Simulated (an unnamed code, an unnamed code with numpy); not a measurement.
# Carriers in ZnSe (Stilleite), part 2 of 2

Wanted: the gap, valleys, effective masses and constant-relaxation-time transport of ZnSe (Stilleite).

unnamed code; DFT LDA, scalar-relativistic, plane waves, PAW.

So far, gap on the ground-state mesh (eV): 1.03 in steps 2, 3 and 5.

### Step 6. Transport from the interpolated bands

Boltzmann transport with one relaxation time: doping only moves the chemical potential, and τ drops out of the Seebeck and Hall coefficients.

This step: DFT LDA, scalar-relativistic, plane waves, PAW (unnamed code with numpy post-processing).

This step gave:

```
hole density-of-states mass at 300 K     : 1.78 m_e, all valleys
electron density-of-states mass at 300 K : 0.0895 m_e, all valleys; rough where light
gap used                                 : 1.032 eV
```

Rigid bands, constant relaxation time; rows that the mesh does not resolve are left out; x, y and z agree. Transport, by row:

| T (K) | doping (cm^-3, + holes) | mu - E_VBM (eV) | S x (uV/K) | sigma/tau x (1/(Ω m s)) | kappa_e/tau x (W/(m K s)) | S² sigma/tau x (W/(m K² s)) | R_H, B along z (cm³/C) | Lorenz number (1e-8 V²/K²) | conductivity mass (m_e) | minority/majority carriers | mean S with tau ~ 1/DOS (uV/K) |
| --- | --- | --- | --- | --- | --- | --- | --- | --- | --- | --- | --- |
| 300 | -3.00e20 | 1.99 | -12.2 | 3.05e19 | 2.20e14 | 4.55e9 | -0.0196 | 2.4 | 0.277 | 7.30e-35 | 1.5 |
| 300 | -1.00e20 | 1.628 | -18.8 | 1.51e19 | 1.08e14 | 5.30e9 | -0.0616 | 2.39 | 0.187 | 2.60e-28 | -3.5 |
| 300 | 1.00e17 | 0.1652 | 789.2 | 4.18e15 | 2.43e10 | 2.60e9 | 78.5 | 1.94 | 0.674 | 1.90e-14 | 727.9 |
| 300 | 1.00e18 | 0.1055 | 590.9 | 4.18e16 | 2.43e11 | 1.46e10 | 7.85 | 1.94 | 0.674 | 1.90e-16 | 529.8 |
| 300 | 3.00e18 | 0.0768 | 496.5 | 1.26e17 | 7.30e11 | 3.09e10 | 2.61 | 1.94 | 0.673 | 2.00e-17 | 435.8 |
| 300 | 1.00e19 | 0.0447 | 393.7 | 4.20e17 | 2.44e12 | 6.51e10 | 0.778 | 1.93 | 0.671 | 1.80e-18 | 334.3 |
| 300 | 3.00e19 | 0.0136 | 301.5 | 1.27e18 | 7.33e12 | 1.16e11 | 0.254 | 1.92 | 0.665 | 1.80e-19 | 245.9 |
| 300 | 1.00e20 | -0.0264 | 204.5 | 4.34e18 | 2.47e13 | 1.81e11 | 0.0724 | 1.9 | 0.649 | 1.10e-20 | 161.5 |
| 300 | 3.00e20 | -0.0778 | 121.5 | 1.34e19 | 7.92e13 | 1.98e11 | 0.0221 | 1.97 | 0.629 | 5.10e-22 | 95.6 |
| 300 | 1.00e21 | -0.1825 | 55.1 | 4.32e19 | 2.97e14 | 1.31e11 | 0.00613 | 2.29 | 0.653 | 2.70e-24 | 33.2 |
| 600 | -3.00e20 | 1.984 | -24.1 | 3.01e19 | 4.42e14 | 1.76e10 | -0.0198 | 2.44 | 0.28 | 1.30e-17 | 4.3 |
| 600 | -1.00e20 | 1.62 | -35.4 | 1.48e19 | 2.13e14 | 1.86e10 | -0.0623 | 2.4 | 0.19 | 4.60e-14 | -1.3 |
| 600 | -3.00e19 | 1.344 | -63.9 | 6.13e18 | 8.33e13 | 2.50e10 | -0.21 | 2.26 | 0.138 | 3.20e-11 | -22.5 |
| 600 | -1.00e19 | 1.185 | -113.3 | 2.42e18 | 3.02e13 | 3.11e10 | -0.632 | 2.08 | 0.116 | 2.00e-9 | -65.9 |
| 600 | -3.00e18 | 1.075 | -192.3 | 7.90e17 | 9.11e12 | 2.92e10 | -2.11 | 1.92 | 0.107 | 5.70e-8 | -143 |
| 600 | -1.00e18 | 1.003 | -278.3 | 2.71e17 | 3.01e12 | 2.10e10 | -6.32 | 1.85 | 0.104 | 7.00e-7 | -228.9 |
| 600 | -1.00e17 | 0.8766 | -472.6 | 2.75e16 | 3.00e11 | 6.13e9 | -63.1 | 1.82 | 0.103 | 8.00e-5 | -423.1 |
| 600 | 1.00e17 | 0.3889 | 871.2 | 4.34e15 | 5.20e10 | 3.29e9 | 67.3 | 2 | 0.65 | 8.10e-5 | 739.3 |
| 600 | 1.00e18 | 0.2698 | 673.9 | 4.34e16 | 4.58e11 | 1.97e10 | 6.76 | 1.76 | 0.65 | 8.10e-7 | 626.8 |
| 600 | 3.00e18 | 0.2128 | 579.3 | 1.30e17 | 1.37e12 | 4.37e10 | 2.25 | 1.76 | 0.65 | 9.00e-8 | 533.1 |
| 600 | 1.00e19 | 0.1499 | 475.8 | 4.34e17 | 4.58e12 | 9.82e10 | 0.674 | 1.76 | 0.649 | 8.00e-9 | 429.9 |
| 600 | 3.00e19 | 0.0914 | 381.6 | 1.30e18 | 1.38e13 | 1.90e11 | 0.224 | 1.77 | 0.649 | 8.60e-10 | 336.8 |
| 600 | 1.00e20 | 0.0229 | 279.6 | 4.36e18 | 4.68e13 | 3.40e11 | 0.066 | 1.79 | 0.647 | 6.90e-11 | 237.6 |
| 600 | 3.00e20 | -0.0512 | 189.8 | 1.31e19 | 1.47e14 | 4.71e11 | 0.0213 | 1.87 | 0.646 | 5.50e-12 | 152.5 |
| 600 | 1.00e21 | -0.1706 | 105.7 | 4.23e19 | 5.35e14 | 4.72e11 | 0.00599 | 2.11 | 0.667 | 1.60e-13 | 72.1 |
| 900 | -1.00e20 | 1.607 | -53.6 | 1.45e19 | 3.06e14 | 4.18e10 | -0.0631 | 2.34 | 0.194 | 3.60e-9 | -5.6 |
| 900 | -3.00e19 | 1.326 | -94.5 | 5.88e18 | 1.14e14 | 5.25e10 | -0.213 | 2.15 | 0.144 | 4.50e-7 | -42.3 |
| 900 | -1.00e19 | 1.156 | -156.6 | 2.27e18 | 4.03e13 | 5.56e10 | -0.64 | 1.97 | 0.124 | 1.20e-5 | -99.5 |
| 900 | -3.00e18 | 1.026 | -244.7 | 7.29e17 | 1.23e13 | 4.36e10 | -2.13 | 1.88 | 0.116 | 2.10e-4 | -187 |
| 900 | -1.00e18 | 0.9296 | -333.6 | 2.49e17 | 4.30e12 | 2.77e10 | -6.38 | 1.92 | 0.114 | 0.0022 | -276.5 |
| 900 | -1.00e17 | 0.7596 | -471.9 | 3.08e16 | 2.33e12 | 6.87e9 | -50.3 | 8.41 | - | 0.16 | -456.8 |
| 900 | 1.00e17 | 0.6197 | 128.5 | 1.01e16 | 5.81e12 | 1.67e8 | -64.9 | 63.9 | - | 0.17 | -594.4 |
| 900 | 1.00e18 | 0.4549 | 701.6 | 4.34e16 | 2.01e12 | 2.13e10 | 5.62 | 5.15 | 0.651 | 0.0024 | -87.2 |
| 900 | 3.00e18 | 0.3697 | 626.4 | 1.28e17 | 2.50e12 | 5.03e10 | 2.08 | 2.17 | 0.659 | 2.60e-4 | 426.9 |
| 900 | 1.00e19 | 0.2758 | 525 | 4.27e17 | 6.99e12 | 1.18e11 | 0.63 | 1.82 | 0.66 | 2.40e-5 | 464.1 |
| 900 | 3.00e19 | 0.1892 | 430.8 | 1.28e18 | 2.07e13 | 2.38e11 | 0.21 | 1.79 | 0.661 | 2.60e-6 | 383.2 |
| 900 | 1.00e20 | 0.0908 | 328.2 | 4.26e18 | 6.94e13 | 4.59e11 | 0.0624 | 1.81 | 0.661 | 2.20e-7 | 282.9 |
| 900 | 3.00e20 | -0.0085 | 237 | 1.27e19 | 2.13e14 | 7.15e11 | 0.0204 | 1.86 | 0.665 | 2.00e-8 | 193.4 |
| 900 | 1.00e21 | -0.1491 | 146.2 | 4.13e19 | 7.50e14 | 8.83e11 | 0.0058 | 2.02 | 0.682 | 9.90e-10 | 105 |

Mean of the diagonal. Table of Seebeck coefficient by p-type doping:

| p-type doping (cm^-3) | 300 K (μV/K) | 600 K (μV/K) | 900 K (μV/K) |
| --- | --- | --- | --- |
| 1.0e17 | 789 | 871 | 128 |
| 1.0e18 | 591 | 674 | 702 |
| 3.0e18 | 496 | 579 | 626 |
| 1.0e19 | 394 | 476 | 525 |
| 3.0e19 | 302 | 382 | 431 |
| 1.0e20 | 204 | 280 | 328 |
| 3.0e20 | 122 | 190 | 237 |
| 1.0e21 | 55.1 | 106 | 146 |

Density of states against energy, zero at the valence-band maximum; read off at these points:

| energy (eV) | density of states (states/eV/cell) |
| --- | --- |
| -1.46 | 1.81 |
| -1.40 | 1.64 |
| -1.20 | 1.74 |
| -1.00 | 1.77 |
| -0.94 | 1.82 |
| -0.88 | 1.78 |
| -0.80 | 1.30 |
| -0.60 | 0.880 |
| -0.40 | 0.597 |
| -0.20 | 0.356 |
| 0.00 | 0.021 |
| 0.20 | 0 |
| 0.40 | 0 |
| 0.60 | 0 |
| 0.80 | 0 |
| 1.00 | 0 |
| 1.20 | 0.00900 |
| 1.40 | 0.01000 |
| 1.60 | 0.02 |
| 1.80 | 0.03 |
| 2.00 | 0.035 |
| 2.20 | 0.055 |
| 2.40 | 0.156 |
| 2.50 | 0.302 |

The hot, lightly doped rows show conduction by both carriers. Its onset is set by the gap, which a semilocal level does not get right.

Settings: bands on 16×16×16 points, 940 star functions (5 a point), sums on 99×99×99; no shift of the gap.

The thermal density-of-states mass of electrons, 0.089 mₑ, differs from 0.079 mₑ from the curvature and the valley count: the sum on the mesh is rough for so light a band.

### Step 7. What came out

- gap: 1.032 eV, direct
- valence-band maximum: Γ
- conduction-band minimum: Γ
- electron masses (mₑ): 0.0785, 0.0785, 0.0785
- hole masses along [100], from the top branch down (mₑ): 0.592, 0.592, 0.0818
- hole masses along [111], from the top branch down (mₑ): 1.3, 1.3, 0.0712
- Seebeck coefficient at 300 K, p-type 1e19 cm⁻³ (x, y, z): 394, 394, 394 µV/K

What this shows: ZnSe (Stilleite) has a direct gap of 1.03 eV at this level, from Γ to Γ, with conductivity masses of 0.079 mₑ (from the curvature) for electrons and 0.67 mₑ (thermal average) for holes. The conduction valley is nearly isotropic. The valence top is 3-fold degenerate, so holes have several branches whose masses depend on direction. Spin–orbit coupling, left out here, would split a branch off, which lowers the hole density of states and the p-type Seebeck coefficient. At 1e20 cm⁻³ and 300 K the power factor over τ is larger for holes, by a factor of 34; equal relaxation times are assumed, which favours heavy bands. At low doping and high temperature, carriers excited across this gap cut the Seebeck coefficient and raise the Lorenz number. In a two-band k·p picture mₑ/m* = 1 + E_P/E_g, which gives a Kane energy of 12 eV: the mass scales with the gap, so a level that opens the gap makes the electrons heavier. Between 1e17 and 1e18 cm⁻³ the Seebeck coefficient of holes falls by 198 µV/K, the (k/e) ln 10 = 198 µV/K a decade of a non-degenerate gas. Semilocal functionals usually give gaps that are too small, and light masses that are too light along with them. Spin–orbit coupling is left out, which can shift and split bands of the heavier elements. The cell is held at the given size, where this functional leaves a pressure of -3.4 GPa; gaps, masses and elastic constants belong to that cell.

Measured cost of this study's runs, whether or not they are used above (unnamed code, LDA, ZnSe, 2 atoms, cutoff 420 eV), all on 8 threads of Arm Neoverse V2, shared host:

| run | k-mesh | dense mesh | wall time |
| --- | --- | --- | --- |
| SCF | 6×6×6 | – | 0.38 s |
| SCF | 8×8×8 | – | 0.58 s |
| SCF, dense-mesh levels and bands, from a saved state | 8×8×8 | 16×16×16 | 1.7 s |
| SCF and states at listed k-points, from a saved state | 8×8×8 | – | 1.3 s |

Each time is that of one step. Some steps read the files of earlier runs, which need not all be listed here.

[Launcher and loader lines and one remark on files are left out of these logs.]

[Logs are printed without paths, hosts, clocks, repeated set-up lines and the standing remarks that a program may print on its own settings, such as how far it seeks lower states.]

[Hosts, paths, dates, database ids (printed as entryN), source tags and the programs' standing remarks are cut or masked in the printed files.]
